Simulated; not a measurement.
# Zr_Ta (0) in a 24-atom cell of TaAlO4 (C2/m)

Wanted: the geometry of Zr_Ta at charge 0 in TaAlO4 (C2/m), and the states that it brings. We take a cell of 24 host atoms with 1 Ta taken out and 1 Zr put in.

Method: plane-wave PAW DFT, PBEsol; relaxation and single points of a defect supercell.

## (1) Starting point

The cell holds 24 atoms: 3 Ta, 4 Al, 16 O and 1 Zr. Cell: a = 7.564 Å, b = 6.363 Å, c = 6.452 Å, α = 106.9°, β = 90.0°, γ = 107.3°. It derives from TaAlO4 (space group C2/m). Nearest the centre at fractional (0.553, 0.212, 0.232): Zr14 at 0.00 Å, O21 at 1.81 Å, O7 at 1.89 Å, O18 at 1.96 Å, O6 at 1.96 Å, O23 at 2.15 Å, O20 at 2.26 Å, Al15 at 3.11 Å.

Coordinates:

```xyz
24
Lattice="0.0000 -7.5642 0.0000 -6.0759 1.8910 -0.0020 1.9666 0.0000 -6.1454" Properties=species:S:1:pos:R:3 pbc="T T T"
Ta   -3.2788   -1.8910   -4.7230
Ta   -0.8305    0.0000   -1.4245
Al   -3.2815   -1.8910   -1.1048
Al   -0.8278    0.0000   -5.0427
O    -2.7873    0.0000   -4.9041
O    -1.3220   -1.8910   -1.2433
O    -5.1128   -1.8910   -0.8311
O     1.0035    0.0000   -5.3164
O    -0.6832    0.0000   -3.2272
O    -3.4262   -1.8910   -2.9203
O    -2.9077    0.0000   -0.8752
O    -1.2016   -1.8910   -5.2722
Ta   -3.2788   -5.6731   -4.7230
Zr   -0.8305   -3.7821   -1.4245
Al   -3.2815   -5.6731   -1.1048
Al   -0.8278   -3.7821   -5.0427
O    -2.7873   -3.7821   -4.9041
O    -1.3220   -5.6731   -1.2433
O    -5.1128   -5.6731   -0.8311
O     1.0035   -3.7821   -5.3164
O    -0.6832   -3.7821   -3.2272
O    -3.4262   -5.6731   -2.9203
O    -2.9077   -3.7821   -0.8752
O    -1.2016   -5.6731   -5.2722
```

The host's dielectric constants go in as inputs: principal values (3.66, 3.99, 4.07) for the electrons alone, principal values (9.28, 11.28, 13.87) with the ions, computed on the host (DFPT, PBEsol).

The cell's shortest repeat is 6.4 Å.

Spin is on, and the cell's moment is fixed at 1 μB.

## (2) Relaxation, PBEsol

Each atom starts 0.05 Å or so off its site in a random direction. Forces are taken at one point at (¼, ¼, ¼). The electron count is odd, so at least one spin is unpaired; this run locks the moment at 1 μB.

q0_M1.relax/input.yaml

```yaml
crystal:
  lattice:
    - [0.0, -3.78208836, 0.0]
    - [-6.07592423, 1.89104418, -0.00203233]
    - [1.96657111, 0.0, -6.14543872]
  atoms:
    - { symbol: Ta, position: [0.8941555, 0.78831099, 0.76828019] }
    - { symbol: Ta, position: [0.1058445, 0.21168901, 0.23171981] }
    - { symbol: Al, position: [0.79910639, 0.59821278, 0.17957943] }
    - { symbol: Al, position: [0.20089361, 0.40178722, 0.82042057] }
    - { symbol: O, position: [0.3584822, 0.7169644, 0.79777671] }
    - { symbol: O, position: [0.6415178, 0.2830356, 0.20222329] }
    - { symbol: O, position: [0.94258383, 0.88516767, 0.13494489] }
    - { symbol: O, position: [0.05741617, 0.11483233, 0.86505511] }
    - { symbol: O, position: [0.14118854, 0.28237708, 0.52503682] }
    - { symbol: O, position: [0.85881146, 0.71762292, 0.47496318] }
    - { symbol: O, position: [0.2623031, 0.5246062, 0.14224571] }
    - { symbol: O, position: [0.7376969, 0.4753938, 0.85775429] }
  supercell: [2, 1, 1]
  defects: [{ substitution: { at: 13, symbol: Zr } }]
basis:
  ecutwfc: 420
  xc_grid: 2
hamiltonian:
  xc: pbesol
  pseudopotentials: { kind: paw, paw: { folder: soft_1 }, xc_functional: pbe }
kpoints:
  mp_grid: { grid: [1, 1, 1], shift: [0.25, 0.25, 0.25] }
magnetization:
  spin_polarized: true
  initial_magnetization: 1
  spin_locking: { lock_magnetization: hard }
scf:
  occupations: { method: fixed }
  max_iter: 60
output:
  forces: true
  charged_corrections:
    epsilon: [[3.73, 0.0, 0.13], [0.0, 4.07, 0.0], [0.13, 0.0, 3.92]]
    static_epsilon: [[10.35, 0.0, 1.0], [0.0, 13.87, 0.0], [1.0, 0.0, 10.21]]
relax:
  f_tol: 0.02
  max_steps: 80
  random_displacement: { amplitude: 0.05, seed: 9949 }
checkpoint:
  write: "../q0_M1.relax.run"
  compress: false
  write_wavefunctions: true
  write_every: 100000
```

On the command line:

```console
> dft run input.yaml --threads 4 --pin off --max-ram 15073MiB --backend cpu --events-out ev --progress --plain --runs-dir out
```

Numbers of over 12 decimals in the logs are rounded to 6 here.

Log:

```text
[... repeated set-up lines and file paths are left out, and long positions are rounded to six places ...]
Engine: dft, aarch64-unknown-linux-gnu
Pseudopotentials: kind: paw
Pseudopotential: Ta, paw, valence charge 13, recommended cutoff 420 eV (normal), soft_1/Ta.paw
Pseudopotential: Al, paw, valence charge 3, recommended cutoff 420 eV (normal), soft_1/Al.paw
Pseudopotential: O, paw, valence charge 6, recommended cutoff 420 eV (normal), soft_1/O.paw
Pseudopotential: Zr, paw, valence charge 12, recommended cutoff 420 eV (normal), soft_1/Zr.paw
Functional definition: PBEsol
  exchange = pbesol_x
  correlation = pbesol_c
Crystal: 24 atoms, lattice volume = 282.471 Å³
Basis set: ecut = 420 eV, 5547 PW (Γ), exchange–correlation on 108×90×90 points (8 copies of the dense FFT grid, shifted against one another)
Bands: 104, of which v1, the nominal top of the filled ones, is band 80 counted from 1 (79 counted from 0)
Symmetry: 1 space group operations
k-points: 1
Non-local potential: Ta, projectors of the file, l = 0: 3, l = 1: 2, l = 2: 2, l = 3: 1
Non-local potential: Al, projectors of the file, l = 0: 2, l = 1: 2, l = 2: 1
Non-local potential: O, projectors of the file, l = 0: 2, l = 1: 2, l = 2: 1
Non-local potential: Zr, projectors of the file, l = 0: 3, l = 1: 2, l = 2: 2, l = 3: 1
PAW form: soft (Blöchl's): semilocal exchange-correlation on the pseudo side does not see the compensation charge
PAW frozen core: Ta, regenerated for the run's functional, and the local potential with it (the file was generated under x = pbe(κ = 0.804, μ = 0.219515), c = pbe(β = 0.066725))
PAW frozen core: Al, regenerated for the run's functional, and the local potential with it (the file was generated under x = pbe(κ = 0.804, μ = 0.219515), c = pbe(β = 0.066725))
PAW frozen core: O, regenerated for the run's functional, and the local potential with it (the file was generated under x = pbe(κ = 0.804, μ = 0.219515), c = pbe(β = 0.066725))
PAW frozen core: Zr, regenerated for the run's functional, and the local potential with it (the file was generated under x = pbe(κ = 0.804, μ = 0.219515), c = pbe(β = 0.066725))
PAW one-centre angular grid: Ta, 590 points (default); XC on 64 Gauss nodes
PAW one-centre angular grid: Al, 110 points (default); XC on 64 Gauss nodes
PAW one-centre angular grid: O, 110 points (default); XC on 64 Gauss nodes
PAW one-centre angular grid: Zr, 590 points (default); XC on 64 Gauss nodes
Initial density: superposition of atomic densities (chi_scale 0.1, normalization cell, long waves kept (reshape's long-wave potential 0.09 eV rms))
Starting moments: Σ|m| = 1 μB on 24 of 24 sites
Initial wavefunctions: pseudopotential atomic-orbital guess
Functional: x = pbesol(κ = 0.804, μ = 0.123457), c = pbesol(β = 0.046)
SCF iter   1: F=—  HF=-44657.508529 eV  |F-HF|=—  |Δ(HF+E_count)|=         —  Δρ=4.17e-2 (↑3.85e-2 ↓4.17e-2)  dr2=2.37e1  dr2_m=2.03e-1  M=1.000 μB ∫|m|=1.038 μB  β_m=0.30  ethr=3.10e-3  ⟨swp⟩=5.0  Hψ=618  notcnv=0  defer=42
preconditioner: auto → Resta (q_TF=auto, 2.479 Å⁻¹)  ε∞=4.7  [insulator: Δε(μ)=0.280 eV  Ē_g=13.031 eV  n_scr=68 (ndim 8)  ℏωp=24.9 eV  f_vac=0.037  ε∞_Penn≈4.7]
spin=Collinear: Resta preconditioning applied to the charge; magnetization (m = ρ↑ − ρ↓) channel mixes plain (no charge-response kernel on spin).
SCF iter   2: F=—  HF=-44653.691854 eV  |F-HF|=—  |Δ(HF+E_count)|=    3.82e0  Δρ=2.70e-2 (↑2.48e-2 ↓2.70e-2)  dr2=9.51e0  dr2_m=9.48e-2  M=1.000 μB ∫|m|=1.061 μB  β_m=0.48  ethr=3.10e-3  ⟨swp⟩=2.0  Hψ=326  notcnv=0  defer=42
SCF iter   3: F=—  HF=-44651.749558 eV  |F-HF|=—  |Δ(HF+E_count)|=    1.94e0  Δρ=2.91e-2 (↑1.43e-2 ↓2.91e-2)  dr2=5.64e0  dr2_m=2.32e-1  M=1.000 μB ∫|m|=1.135 μB  β_m=0.42  ethr=3.10e-3  ⟨swp⟩=2.0  Hψ=542  notcnv=0  defer=44
SCF iter   4: F=—  HF=-44651.062781 eV  |F-HF|=—  |Δ(HF+E_count)|=   6.87e-1  Δρ=1.32e-2 (↑5.64e-3 ↓1.32e-2)  dr2=7.54e-1  dr2_m=9.42e-2  M=1.000 μB ∫|m|=1.138 μB  β_m=0.47  ethr=3.10e-3  ⟨swp⟩=2.5  Hψ=254  notcnv=0  defer=42
SCF iter   5: F=—  HF=-44651.044243 eV  |F-HF|=—  |Δ(HF+E_count)|=   1.85e-2  Δρ=7.25e-3 (↑4.25e-3 ↓7.25e-3)  dr2=3.30e-1  dr2_m=1.64e-2  M=1.000 μB ∫|m|=1.142 μB  β_m=0.44  ethr=4.74e-4  ⟨swp⟩=2.0  Hψ=280  notcnv=0  defer=44
SCF iter   6: F=—  HF=-44651.028957 eV  |F-HF|=—  |Δ(HF+E_count)|=   1.53e-2  Δρ=3.53e-3 (↑2.05e-3 ↓3.53e-3)  dr2=7.94e-2  dr2_m=7.03e-3  M=1.000 μB ∫|m|=1.151 μB  β_m=0.48  ethr=2.08e-4  ⟨swp⟩=2.0  Hψ=275  notcnv=0  defer=44
SCF iter   7: F=—  HF=-44651.037171 eV  |F-HF|=—  |Δ(HF+E_count)|=   8.21e-3  Δρ=1.35e-3 (↑7.95e-4 ↓1.35e-3)  dr2=1.65e-2  dr2_m=7.16e-4  M=1.000 μB ∫|m|=1.155 μB  β_m=0.51  ethr=4.99e-5  ⟨swp⟩=2.5  Hψ=248  notcnv=0  defer=45
SCF iter   8: F=—  HF=-44651.044666 eV  |F-HF|=—  |Δ(HF+E_count)|=   7.49e-3  Δρ=7.01e-4 (↑5.03e-4 ↓7.01e-4)  dr2=4.97e-3  dr2_m=1.25e-4  M=1.000 μB ∫|m|=1.158 μB  β_m=0.63  ethr=1.04e-5  ⟨swp⟩=2.0  Hψ=255  notcnv=0  defer=45
SCF iter   9: F=—  HF=-44651.048236 eV  |F-HF|=—  |Δ(HF+E_count)|=   3.57e-3  Δρ=1.07e-3 (↑3.44e-4 ↓1.07e-3)  dr2=5.76e-3  dr2_m=5.29e-4  M=1.000 μB ∫|m|=1.158 μB  β_m=0.56  ethr=3.12e-6  ⟨swp⟩=2.0  Hψ=311  notcnv=0  defer=45
SCF iter  10: F=—  HF=-44651.049769 eV  |F-HF|=—  |Δ(HF+E_count)|=   1.53e-3  Δρ=2.49e-4 (↑1.61e-4 ↓2.49e-4)  dr2=4.67e-4  dr2_m=2.13e-5  M=1.000 μB ∫|m|=1.159 μB  β_m=0.53  ethr=3.12e-6  ⟨swp⟩=2.0  Hψ=263  notcnv=0  defer=45
SCF iter  11: F=—  HF=-44651.050105 eV  |F-HF|=—  |Δ(HF+E_count)|=   3.37e-4  Δρ=1.24e-4 (↑8.11e-5 ↓1.24e-4)  dr2=1.05e-4  dr2_m=8.71e-6  M=1.000 μB ∫|m|=1.159 μB  β_m=0.57  ethr=2.94e-7  ⟨swp⟩=2.0  Hψ=268  notcnv=0  defer=45
SCF iter  12: F=—  HF=-44651.050260 eV  |F-HF|=—  |Δ(HF+E_count)|=   1.55e-4  Δρ=4.97e-5 (↑3.97e-5 ↓4.97e-5)  dr2=1.98e-5  dr2_m=1.26e-6  M=1.000 μB ∫|m|=1.158 μB  β_m=0.70  ethr=6.58e-8  ⟨swp⟩=2.0  Hψ=271  notcnv=0  defer=45
SCF iter  13: F=—  HF=-44651.050315 eV  |F-HF|=—  |Δ(HF+E_count)|=   5.52e-5  Δρ=2.75e-5 (↑2.32e-5 ↓2.75e-5)  dr2=6.43e-6  dr2_m=1.49e-7  M=1.000 μB ∫|m|=1.158 μB  β_m=0.63  ethr=6.29e-9  ⟨swp⟩=4.0  Hψ=629  notcnv=0
SCF iter  14: F=-44651.050321 eV  HF=-44651.050320 eV  |F-HF|=1.33e-6  |Δ(HF+E_count)|=   4.74e-6  Δρ=8.84e-6 (↑7.97e-6 ↓8.84e-6)  dr2=9.42e-7  dr2_m=1.30e-8  M=1.000 μB ∫|m|=1.158 μB  ethr=4.05e-9  ⟨swp⟩=3.0  Hψ=498  notcnv=0
SCF 1 converged in 14 iterations: F = -44651.050321 eV  dr2 = 9.42e-7
  greatest PAW one-centre occupation: 0.999 electrons in one spin orbital (limit 2), on the Ta atom at site 12 (counted from 0), in its partial waves of l = 0
[...]
relax step   8: F+E_penalty+E_count = -44652.15653386 eV  Δ(F+E_penalty+E_count) = -1.415e-3 eV  max|allowed force component| = 3.685e-2 eV/Å  Δτ_max = 0.0106 Å  (10 SCF iters, accepted)
relax step   9: F+E_penalty+E_count = -44652.15668680 eV  Δ(F+E_penalty+E_count) = -1.529e-4 eV  max|allowed force component| = 2.236e-2 eV/Å  Δτ_max = 0.0064 Å  (9 SCF iters, accepted)
SCF iter   1: F=—  HF=-44652.157248 eV  |F-HF|=—  |Δ(HF+E_count)|=         —  Δρ=2.35e-4 (↑1.10e-4 ↓2.35e-4)  dr2=1.54e-4  dr2_m=3.22e-5  M=1.000 μB ∫|m|=1.155 μB  β_m=0.30  ethr=2.00e-6  ⟨swp⟩=4.0  Hψ=378  notcnv=0  defer=45
SCF iter   2: F=—  HF=-44652.157232 eV  |F-HF|=—  |Δ(HF+E_count)|=   1.61e-5  Δρ=1.46e-4 (↑8.11e-5 ↓1.46e-4)  dr2=5.25e-5  dr2_m=1.19e-5  M=1.000 μB ∫|m|=1.155 μB  β_m=0.40  ethr=9.67e-8  ⟨swp⟩=1.0  Hψ=224  notcnv=0  defer=32
SCF iter   3: F=—  HF=-44652.156805 eV  |F-HF|=—  |Δ(HF+E_count)|=   4.27e-4  Δρ=1.02e-4 (↑4.74e-5 ↓1.02e-4)  dr2=3.15e-5  dr2_m=6.41e-6  M=1.000 μB ∫|m|=1.155 μB  β_m=0.54  ethr=3.30e-8  ⟨swp⟩=2.0  Hψ=273  notcnv=0  defer=32
SCF iter   4: F=—  HF=-44652.156805 eV  |F-HF|=—  |Δ(HF+E_count)|=   3.25e-8  Δρ=3.10e-5 (↑1.45e-5 ↓3.10e-5)  dr2=4.82e-6  dr2_m=3.52e-7  M=1.000 μB ∫|m|=1.155 μB  β_m=0.48  ethr=1.98e-8  ⟨swp⟩=2.0  Hψ=274  notcnv=0  defer=32
SCF iter   5: F=—  HF=-44652.156804 eV  |F-HF|=—  |Δ(HF+E_count)|=   4.38e-7  Δρ=1.01e-5 (↑6.63e-6 ↓1.01e-5)  dr2=4.78e-7  dr2_m=3.13e-8  M=1.000 μB ∫|m|=1.155 μB  β_m=0.63  ethr=3.03e-9  ⟨swp⟩=2.0  Hψ=225  notcnv=0  defer=32
SCF iter   6: F=—  HF=-44652.156804 eV  |F-HF|=—  |Δ(HF+E_count)|=   5.47e-8  Δρ=4.86e-6 (↑3.56e-6 ↓4.86e-6)  dr2=1.81e-7  dr2_m=4.62e-9  M=1.000 μB ∫|m|=1.155 μB  β_m=0.57  ethr=3.01e-10  ⟨swp⟩=2.0  Hψ=274  notcnv=0  defer=32
iter 7 did not close the SCF: its close was put off for a magnetic moment that had not settled (scf_convergence_deferred on its scf_iter line)
SCF iter   7: F=-44652.156804 eV  HF=-44652.156804 eV  |F-HF|=8.08e-9  |Δ(HF+E_count)|=   4.45e-9  Δρ=1.57e-6 (↑9.97e-7 ↓1.57e-6)  dr2=1.65e-8  dr2_m=1.09e-9  M=1.000 μB ∫|m|=1.155 μB  β_m=0.71  ethr=6.29e-11  ⟨swp⟩=4.0  Hψ=556  notcnv=0
SCF iter   8: F=-44652.156804 eV  HF=-44652.156804 eV  |F-HF|=4.66e-9  |Δ(HF+E_count)|=   1.24e-8  Δρ=1.19e-6 (↑7.88e-7 ↓1.19e-6)  dr2=9.73e-9  dr2_m=3.00e-10  M=1.000 μB ∫|m|=1.155 μB  ethr=1.04e-11  ⟨swp⟩=1.0  Hψ=497  notcnv=0
SCF 10 converged in 8 iterations: F = -44652.156804 eV  dr2 = 9.73e-9
relax step  10: F+E_penalty+E_count = -44652.15680439 eV  Δ(F+E_penalty+E_count) = -1.176e-4 eV  max|allowed force component| = 8.267e-3 eV/Å  Δτ_max = 0.0048 Å  (8 SCF iters, accepted)
NSCF: frozen V_eff on 1 k-points
the band table was solved once a step of the walk had ended and its energy, with any forces and stress, was formed, with the checks that follow a solve (1134 applications of the Hamiltonian). They found nothing against the state; [...]
SCF converged after 8 iterations
Stability checked in part: among states of this total moment the steps that led to this state did not find it unstable. No probe was made; neither looks for a lower state of another moment (fixed_total_moment; see scf.lower_state_search)
Magnetization: 1.0000 μB (80.0000 up, 79.0000 down)
Absolute magnetization: 1.1553 μB (∫|ρ↑−ρ↓|, with the PAW one-centre terms)
Spin contamination: 0.0029 ħ² per cell (⟨S²⟩ above its minimum at these occupations)
Per-site moments (μB) at R_I (Å): [(-0.00278487, 0.750925), (-0.00479129, 0.750544), (-0.00012627, 0.740565), [... 21 left out ...]
Free energy (F): -44652.156804 eV
Harris-Foulkes:  -44652.156804 eV  (|F-HF|=4.66e-9)
Internal energy: -44652.156804 eV  (E = F + TS)
E sigma→0 (E₀):  -44652.156804 eV
Fermi energy:    6.319747 (↑ 6.289256, ↓ 6.319747) eV
--- Per-component energies (eV) ---
  E_band       = -990.528044
  E_kinetic    = 4299.661202
  E_local      = -10735.381478  (includes V_loc(G=0)·N_el)
  E_nonlocal   = 936.079754
  E_hartree    = 4044.455819
  E_xc         = -2394.867623
  E_vxc        = -2456.782334  (∫ρ·V_xc dr)
  E_paw        = -31797.605685  (= ΣΔE_a)
  E_vpaw       = -1123.029621  (= ΣTr[D̂ρ^β])
  E_aug_tail   = 0.012650  (compensation charges beyond the density's cutoff)
  E_ewald      = -9005.959465
  E_core_change = 1.448022  (= ΣΔE_core)
  E_smearing   = -0.000000  (= −TS)
  E_closure    = -0.000000  (closes the sum)
  Σ components = -44652.156804   (vs F -44652.156804, Δ=0.00e0)
--- Forces (eV/Å), atoms counted from 1 ---
  atom   1  Ta     0.00233588    -0.00411724     0.00494430
  atom   2  Ta    -0.00054187    -0.00196078    -0.00226027
  atom   3  Al     0.00280783    -0.00086219    -0.00528306
  atom   4  Al    -0.00019847     0.00329971     0.00017612
  atom   5  O     -0.00013652     0.00323564    -0.00210850
  atom   6  O     -0.00316998     0.00105643    -0.00017796
  atom   7  O     -0.00184034     0.00249595     0.00140932
  atom   8  O      0.00065877    -0.00084956     0.00074702
  atom   9  O     -0.00097781     0.00294565    -0.00095470
  atom  10  O      0.00199785     0.00032970     0.00511894
  atom  11  O     -0.00099191     0.00095642    -0.00062984
  atom  12  O     -0.00163677    -0.00278096     0.00241950
  atom  13  Ta    -0.00235345    -0.00127996     0.00273162
  atom  14  Zr    -0.00133349     0.00525159     0.00136154
  atom  15  Al     0.00025239    -0.00116776    -0.00152411
  atom  16  Al    -0.00546358     0.00488003     0.00305323
  atom  17  O      0.00134935     0.00444656    -0.00014644
  atom  18  O     -0.00154227    -0.00730354    -0.00211283
  atom  19  O     -0.00101930     0.00188213    -0.00123969
  atom  20  O      0.00826770    -0.00243245     0.00178257
  atom  21  O      0.00123319    -0.00073611    -0.00671010
  atom  22  O      0.00095370    -0.00107446     0.00133911
  atom  23  O     -0.00074494    -0.00035878    -0.00342229
  atom  24  O      0.00210085    -0.00589295     0.00151421
  max |Σ_I F_I| component: 3.69e-5 eV/Å
--- Band table (eV) ---
  k-point 0 ↑: bands = ["-60.3958", "-60.2903", "-60.2819", "-40.0963", [... 96 left out ...] "15.8290", "16.0243", "16.2870", "16.8398"]
  k-point 0 ↓: bands = ["-60.3988", "-60.2962", "-60.2853", "-40.1055", [... 96 left out ...] "15.8502", "16.0520", "16.3102", "16.8639"]
--- Relaxed structure (10 steps of the walk, 8 accepted, 0 SCFs on fresh bases) ---
  F+E_penalty+E_count = -44652.15680439 eV   max|allowed force component| = 8.267e-3 eV/Å
  atoms:
    - { symbol: Ta, position: [0.444994, 0.789853, 0.771089] }
    - { symbol: Ta, position: [0.052981, 0.211741, 0.231542] }
    - { symbol: Al, position: [0.399840, 0.598630, 0.185955] }
    - { symbol: Al, position: [0.097904, 0.401756, 0.820230] }
    - { symbol: O, position: [0.175890, 0.715476, 0.793364] }
    - { symbol: O, position: [0.317407, 0.291913, 0.208813] }
    - { symbol: O, position: [0.466366, 0.863966, 0.117837] }
    - { symbol: O, position: [0.024224, 0.116807, 0.868118] }
    - { symbol: O, position: [0.068010, 0.279109, 0.526285] }
    - { symbol: O, position: [0.431044, 0.724263, 0.476371] }
    - { symbol: O, position: [0.132550, 0.528068, 0.139680] }
    - { symbol: O, position: [0.363733, 0.463741, 0.843177] }
    - { symbol: Ta, position: [0.944992, 0.789522, 0.769390] }
    - { symbol: Zr, position: [0.551900, 0.205017, 0.228778] }
    - { symbol: Al, position: [0.899719, 0.601245, 0.182068] }
    - { symbol: Al, position: [0.600945, 0.406220, 0.830857] }
    - { symbol: O, position: [0.679164, 0.721820, 0.798855] }
    - { symbol: O, position: [0.829986, 0.295112, 0.211845] }
    - { symbol: O, position: [0.973558, 0.884140, 0.132540] }
    - { symbol: O, position: [0.525063, 0.114420, 0.864264] }
    - { symbol: O, position: [0.566577, 0.290413, 0.543001] }
    - { symbol: O, position: [0.929268, 0.724762, 0.475904] }
    - { symbol: O, position: [0.632325, 0.532395, 0.139244] }
    - { symbol: O, position: [0.867493, 0.474292, 0.855267] }
```

The job ended after 33 s (4 threads of Arm Neoverse V1, shared host; peak memory 0.68 GiB).

The steps of the relaxation:

| step | energy less that of the first step (eV) | largest force component (eV/Å) |
| --- | --- | --- |
| 1 | 0.0000 | 5.0504 |
| 2 | -0.8716 | 1.4846 |
| 3 | -1.0266 | 0.6913 |
| 4 | -0.9912 | 0.5228 |
| 5 | -1.0971 | 0.1825 |
| 6 | -1.1048 | 0.0695 |
| 7 | -1.1007 | 0.1027 |
| 8 | -1.1062 | 0.0368 |
| 9 | -1.1064 | 0.0224 |
| 10 | -1.1065 | 0.0083 |

Relaxation steps 4, 7 were tried and not accepted.

The atoms that moved most (Å, from the sites as typed, ahead of the random displacement, the mean shift of all atoms taken out):

| atom | dx | dy | dz | length |
| --- | --- | --- | --- | --- |
| O7 | 0.100 | -0.012 | 0.109 | 0.149 |
| O21 | -0.008 | 0.036 | -0.107 | 0.113 |
| O12 | 0.047 | 0.007 | 0.093 | 0.105 |
| O18 | -0.049 | -0.056 | -0.055 | 0.093 |
| O6 | -0.036 | 0.033 | -0.037 | 0.061 |
| Al16 | -0.001 | -0.005 | -0.060 | 0.061 |
| O23 | -0.048 | -0.004 | 0.022 | 0.053 |
| Zr14 | 0.040 | -0.014 | 0.022 | 0.048 |

Final coordinates:

```xyz
24
Lattice="0.0000 -7.5642 0.0000 -6.0759 1.8910 -0.0020 1.9666 0.0000 -6.1454" Properties=species:S:1:pos:R:3 pbc="T T T"
Ta   -3.2827   -1.8724   -4.7403
Ta   -0.8312   -0.0003   -1.4234
Al   -3.2715   -1.8924   -1.1440
Al   -0.8280    0.0192   -5.0415
O    -2.7870    0.0225   -4.8770
O    -1.3630   -1.8489   -1.2838
O    -5.0177   -1.8939   -0.7259
O     0.9975    0.0377   -5.3352
O    -0.6609    0.0134   -3.2348
O    -3.4638   -1.8909   -2.9290
O    -2.9338   -0.0040   -0.8595
O    -1.1595   -1.8744   -5.1826
Ta   -3.2840   -5.6551   -4.7298
Zr   -0.7958   -3.7870   -1.4064
Al   -3.2951   -5.6687   -1.1201
Al   -0.8342   -3.7775   -5.1068
O    -2.8147   -3.7723   -4.9108
O    -1.3765   -5.7201   -1.3025
O    -5.1113   -5.6922   -0.8163
O     1.0044   -3.7553   -5.3115
O    -0.6967   -3.7365   -3.3376
O    -3.4677   -5.6586   -2.9261
O    -2.9610   -3.7762   -0.8568
O    -1.1998   -5.6650   -5.2570
```

The largest force component ends at 0.0083 eV/Å, within the tolerance of 0.02 eV/Å. The energy fell by 1.11 eV, counted from the randomly displaced start.

Neighbours of Zr14 at the end:

| atom | distance (Å) |
| --- | --- |
| O21 | 1.934 |
| O7 | 1.976 |
| O18 | 2.021 |
| O6 | 2.023 |
| O23 | 2.234 |
| O20 | 2.247 |
| Al3 | 3.129 |
| Al15 | 3.142 |
| Al16 | 3.162 |

[end of part 1 of 2]

[Logs are printed without paths, hosts, clocks, repeated set-up lines and the standing remarks that a program may print on its own settings, such as how far it seeks lower states.]

[Hosts, paths, dates, database ids (printed as entryN), source tags and the programs' standing remarks are cut or masked in the printed files.]

[A defect's name tells the site on which it was built; relaxed atoms can leave that site.]

[For some hosts the program warned that the k-mesh of the response run may be too coarse for force constants and the static dielectric constant; such warnings are not shown here.]
